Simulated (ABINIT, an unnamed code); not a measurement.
BN (P6_3/mmc), treated twice.

```cif
data_structure
_symmetry_space_group_name_H-M 'P 1'
_symmetry_Int_Tables_number 1
_cell_length_a 2.5040
_cell_length_b 2.5040
_cell_length_c 6.6612
_cell_angle_alpha 90.000
_cell_angle_beta 90.000
_cell_angle_gamma 120.000
_cell_volume 36.17
loop_
_atom_site_label
_atom_site_type_symbol
_atom_site_fract_x
_atom_site_fract_y
_atom_site_fract_z
_atom_site_occupancy
B1 B 0.33333 0.66667 0.25000 1
B2 B 0.66667 0.33333 0.75000 1
N3 N 0.33333 0.66667 0.75000 1
N4 N 0.66667 0.33333 0.25000 1
```

The cell and positions come from the Crystallography Open Database and are kept as given unless a step says otherwise.

The first (ABINIT, G0W0 on PBE, norm-conserving files, 6×6×4 mesh, 140 bands, screening to 212.2 eV, Godby-Needs plasmon pole) moved the gap on the mesh from 4.31 eV to 5.79 eV.

**Question.** What gap does the second give (unnamed code, G0W0 on PBE, PAW, 6×6×4 mesh, 140 bands, screening to 212.25 eV, contour deformation)?

5.87 eV, that is +0.09 eV from the first. The starting gaps already differ by −0.03 eV, and the corrections by +0.11 eV.

In the G0W0 run levels were corrected at 3 k points alone, so a gap called «on the mesh» is the least over those, and an edge elsewhere would be missed.

The 6×6×4 mesh is coarse for this cell (its supercell is 15 Å along the shortest edge). The RPA ε∞ on it, from the PBE start, is 2.51 and 4.51; such meshes misread the long-range screening, most where the gap is narrow.

Wall times in the study that this comes from, which may hold more runs than are used here (PBE, BN, 4 atoms), on shared hosts:

| program | run | k-mesh | cutoff | bands | empty bands | screening cutoff | frequencies | hardware | wall time |
| --- | --- | --- | --- | --- | --- | --- | --- | --- | --- |
| unnamed code | G0W0 | 6×6×4 | 420 eV | – | 132 | 212.2 eV | contour deformation | 8 threads of Intel Xeon Platinum 8375C at 2.90GHz (Ice Lake) | 22 s |

Each time is that of one step. Some steps read the files of earlier runs, which need not all be listed here.

[Paths, hosts, dates, memory and timing lines, banners, echoed tables and standing remarks are left out of the program output.]

[Logs are printed without paths, hosts, clocks, repeated set-up lines and the standing remarks that a program may print on its own settings, such as how far it seeks lower states.]

[Runs of the session that timed out or met a known fault of the program may be left out.]

[Hosts, paths, dates, database ids (printed as entryN), source tags and the programs' standing remarks are cut or masked in the printed files.]

[G0W0 gaps are taken among the corrected bands and points alone; a level outside them can change the order at an edge.]

[Where the unnamed code stands beside ABINIT at settings called matched, ABINIT's density can come from a denser mesh and the files from another edition; pairs whose starting gaps differed by over 0.03 eV were left out, so agreement reads better than it is.]
